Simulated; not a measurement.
# MgH2O2: convergence and level of theory in optics, part 2 of 2

How far do the settings move the optical read-outs of MgH2O2?

DFT, PBE, plane-wave PAW, default files, scalar-relativistic, independent-particle optical response without local fields.

So far. Step 4 (Biaxial strain, x +4.0 %, y +4.0 %): The static polarisability goes from 0.633 to 0.636 Å, the least direct gap goes from 3.36 to 3.49 eV, the onset goes from 3.36 to 3.49 eV and the strongest peak goes from 12.2 to 11.6 eV, at about the same cost. Step 5 (Spin-orbit coupling): The static polarisability stays at 0.633 Å, the least direct gap goes from 3.36 to 3.35 eV, the onset stays at 3.36 eV and the strongest peak stays at 12.2 eV, at 10 times the base run's time.

**7. Uniaxial strain, x +4.0 %**

File input.yaml:

```yaml
crystal:
  lattice:
    - [3.3121999578, 0.0003461755, 0.0]
    - [1.6564117675, 2.7579512448, 0.0]
    - [0.0, 0.0, 19.0]
  atoms:
    - { symbol: Mg, position: [0.3333, 0.3333, 0.5] }
    - { symbol: O, position: [-1.84933e-05, -1.84933e-05, 0.5544476037] }
    - { symbol: O, position: [0.6666184933, 0.6666184933, 0.4455523963] }
    - { symbol: H, position: [0.999900605, 0.999900605, 0.6051787055] }
    - { symbol: H, position: [0.666699395, 0.666699395, 0.3948212945] }
kpoints:
  mp_grid: { grid: [10, 10, 1] }
scf:
  occupations: { method: fixed }
hamiltonian:
  xc: pbe
  pseudopotentials: { kind: paw }
output:
  optics:
    e_range: [0, 20]
    de: 0.05
    sigma: 0.1
    nscf_kmesh: { grid: [14, 14, 1] }
    bands: { spectra_wanted_up_to: 20 }
```

Command:

```console
$ dft run input.yaml --threads 4 --pin off --max-ram 8192MiB --backend cpu --events-out ev --progress --plain --runs-dir out
```

Numbers of over 12 decimals in the logs are rounded to 6 here.

The log of the run:

```text
[...]
Crystal: 5 atoms, lattice volume = 173.552 Å³
Basis set: ecut = 420 eV, 3447 PW (Γ)
Bands: 17, of which v1, the nominal top of the filled ones, is band 12 counted from 1 (11 counted from 0)
[...]
k-points: 52 of 100
[...]
SCF 1 converged in 9 iterations: F = -3093.983742 eV  dr2 = 5.58e-13
[...]
SCF converged after 9 iterations
Free energy (F): -3093.983742 eV
[...]
Fermi energy:    -2.853778 eV
[...]
(head of the table of spectra)
# eps_inf(xx yy zz) = 1.423070 1.416296 1.433039
# eps_inf_bands = all
# eps_inf_summed_bands(xx yy zz) = 1.401417 1.394555 1.415538
# eps_inf_completed(xx yy zz) = 1.423070 1.416296 1.433039
# k_sum = mesh_cells
# eps2_relative_error = 0.0010
# eps_inf_relative_error = 0.0044
# f_sum_n_eff(xx yy zz) = 10.434985 10.453504 11.694433 of n_electrons = 24.000000
# f_sum_n_eff_momentum_only(xx yy zz) = 9.626396 9.612833 10.986779
# n_bands = 66
# n_bands_set_by = photon_energy
# valid_up_to_ev = 26.053546
# evaluated_top_ev = 103.200000
# all_electron_strengths = true
# band_completion = completed
# lanczos_steps = 7
# wanted_up_to_ev = 20.000000
# change_inside_cells = 0.0004 (estimated)
```

Run time: 29 s. Hardware: 4 threads of Arm Neoverse V2, shared host; peak memory 1.5 GiB; 1.9 min of CPU time.

This step gave:

```
static polarisability along x                         : 0.6397 Å
onset (0.5 % absorbance, or the direct gap if higher) : 3.460 eV
strongest absorbance peak                             : 11.93 eV
peak absorbance                                       : 12.89 %
least direct gap on the mesh                          : 3.388 eV
bands summed                                          : 66
spectra valid up to                                   : 26.05 eV
program's estimate of the k-sum error in Im epsilon   : 0.1 %
electrons in the f-sum                                : 10.43
```

The atoms keep their fractional positions in the strained cell; they aren't relaxed.

The static polarisability goes from 0.633 to 0.640 Å, the least direct gap goes from 3.36 to 3.39 eV, the onset goes from 3.36 to 3.46 eV and the strongest peak goes from 12.2 to 11.9 eV, at 1.7 times the base run's time.

**8. Functional PBEsol**

Another local or semilocal functional on the same cell shows how much of the result is the choice of functional.

This step: DFT, PBEsol, plane-wave PAW, default files, scalar-relativistic, independent-particle optical response without local fields.

Changes to input.yaml since step 7:

```diff
@@ -2,4 +2,4 @@
   lattice:
-    - [3.3121999578, 0.0003461755, 0.0]
-    - [1.6564117675, 2.7579512448, 0.0]
+    - [3.1848076517, 0.0003461755, 0.0]
+    - [1.5927036226, 2.7579512448, 0.0]
     - [0.0, 0.0, 19.0]
@@ -16,3 +16,3 @@
 hamiltonian:
-  xc: pbe
+  xc: pbesol
   pseudopotentials: { kind: paw }
```

The log of the run:

```text
[...]
Crystal: 5 atoms, lattice volume = 166.877 Å³
Basis set: ecut = 420 eV, 3267 PW (Γ)
Bands: 17, of which v1, the nominal top of the filled ones, is band 12 counted from 1 (11 counted from 0)
[...]
k-points: 31 of 100
[...]
SCF 1 converged in 8 iterations: F = -3068.617223 eV  dr2 = 5.19e-12
[...]
SCF converged after 8 iterations
Free energy (F): -3068.617223 eV
[...]
Fermi energy:    -2.726064 eV
[...]
(head of the table of spectra)
# eps_inf(xx yy zz) = 1.429963 1.429945 1.446394
# eps_inf_bands = all
# eps_inf_summed_bands(xx yy zz) = 1.406924 1.406903 1.428355
# eps_inf_completed(xx yy zz) = 1.429963 1.429945 1.446394
# k_sum = mesh_cells
# eps2_relative_error = 0.0014
# eps_inf_relative_error = 0.0044
# f_sum_n_eff(xx yy zz) = 10.417788 10.417427 11.723527 of n_electrons = 24.000000
# f_sum_n_eff_momentum_only(xx yy zz) = 9.620990 9.620467 11.028682
# n_bands = 64
# n_bands_set_by = photon_energy
# valid_up_to_ev = 26.270039
# evaluated_top_ev = 102.950000
# all_electron_strengths = true
# band_completion = completed
# lanczos_steps = 7
# wanted_up_to_ev = 20.000000
# change_inside_cells = 0.0005 (estimated)
```

The job ended after 17 s (4 threads; peak memory 1.1 GiB).

Numbers from this step:

* static polarisability along x: 0.6501 Å
* onset (0.5 % absorbance, or the direct gap if higher): 3.412 eV
* strongest absorbance peak: 12.07 eV
* peak absorbance: 14.07 %
* least direct gap on the mesh: 3.412 eV
* bands summed: 64
* spectra valid up to: 26.27 eV
* program's estimate of the k-sum error in Im epsilon: 0.14 %
* electrons in the f-sum: 10.42

The absorbance of the free sheet has structure finer than the step of the table below, so its rows give means over 0.5 eV, whole bins alone (the curve runs from 0 to 20 eV). Peaks (eV: height): base run 12.20: 13.2, 12.70: 11.1, 13.65: 10.0, 14.70: 7.33, 17.80: 8.41; functional PBEsol 12.05: 14.0, 12.65: 10.6, 13.55: 10.6, 14.70: 7.28, 17.75: 8.43.

The runs together. Table of absorbance of the free sheet by photon energy; means over each step:

```csv
photon energy (eV),base run (%),functional PBEsol (%)
2.5,0,0
3.0,0.00447,7.4e-4
3.5,0.729,0.680
4.0,0.674,0.734
4.5,0.690,0.727
5.0,0.731,0.807
5.5,0.600,0.657
6.0,0.569,0.637
6.5,1.32,1.44
7.0,1.25,1.33
7.5,1.25,1.31
8.0,1.07,1.21
8.5,2.19,2.47
9.0,2.72,2.84
9.5,2.66,2.79
10.0,3.01,3.37
10.5,4.13,4.24
11.0,4.62,4.73
11.5,5.41,5.79
12.0,9.65,11.1
12.5,10.2,9.67
13.0,8.73,7.88
13.5,7.35,7.73
14.0,5.15,5.15
14.5,6.35,6.49
15.0,5.81,5.67
15.5,5.59,5.53
16.0,5.86,5.64
16.5,4.57,4.29
17.0,3.74,3.71
17.5,5.68,6.85
18.0,7.22,6.83
18.5,6.16,6.04
19.0,5.70,5.51
19.5,4.82,4.71
```

The static polarisability goes from 0.633 to 0.650 Å, the least direct gap goes from 3.36 to 3.41 eV, the onset goes from 3.36 to 3.41 eV and the strongest peak goes from 12.2 to 12.1 eV, at about the same cost.

**9. Cost and result**

Missteps, static runs and runs along another axis are left out of this table.

Times are for 4 threads of Arm Neoverse V2, shared host. Results by setting:

```csv
no.,run,static polarisability along x (Å),strongest absorbance peak (eV),least direct gap on the mesh (eV),"onset (0.5 % absorbance, or the direct gap if higher) (eV)",time,memory (GiB)
1,spectrum,0.6335,12.19,3.360,3.360,17 s,1.1
2,"biaxial strain, x +4.0 %, y +4.0 %",0.6358,11.64,3.491,3.491,19 s,1.2
3,spin-orbit coupling,0.6334,12.19,3.348,3.356,2.9 min,2.6
4,"uniaxial strain, x +4.0 %",0.6397,11.93,3.388,3.460,29 s,1.5
5,functional PBEsol,0.6501,12.07,3.412,3.412,17 s,1.1
```

**10. Results**

* static polarisability along x: 0.633 Å
* onset (0.5 % absorbance, or the direct gap if higher): 3.36 eV
* strongest absorbance peak: 12.2 eV
* peak absorbance: 13.2 %

What this shows: The static polarisability, missteps apart, moves most in “functional PBEsol” (+3 %). It changes by under 1 % in “uniaxial strain, x +4.0 %”, “biaxial strain, x +4.0 %, y +4.0 %” and “spin-orbit coupling”. In the base run the highest peak of the absorbance is 13.2 % of normally incident light, at 12.19 eV (E ∥ x, up to 20 eV). Across the runs of step 9 the static polarisability along x runs from 0.633 Å (spin-orbit coupling) to 0.650 Å (functional PBEsol), while the wall time spans a factor of 10. Excitons and phonon-assisted transitions are missing, and so are local fields; PBE gaps are as a rule too small, which pulls the onset down and the polarisability up. In the base run ε includes the program's bounded estimate of what the bands above those summed add. In the base run the cell is 19.0 Å high, and the in-plane polarisability is (ε − 1) times that height over 4π; a run in another cell uses its own height.

[Logs are printed without paths, hosts, clocks, repeated set-up lines and the standing remarks that a program may print on its own settings, such as how far it seeks lower states.]

[Hosts, paths, dates, database ids (printed as entryN), source tags and the programs' standing remarks are cut or masked in the printed files.]
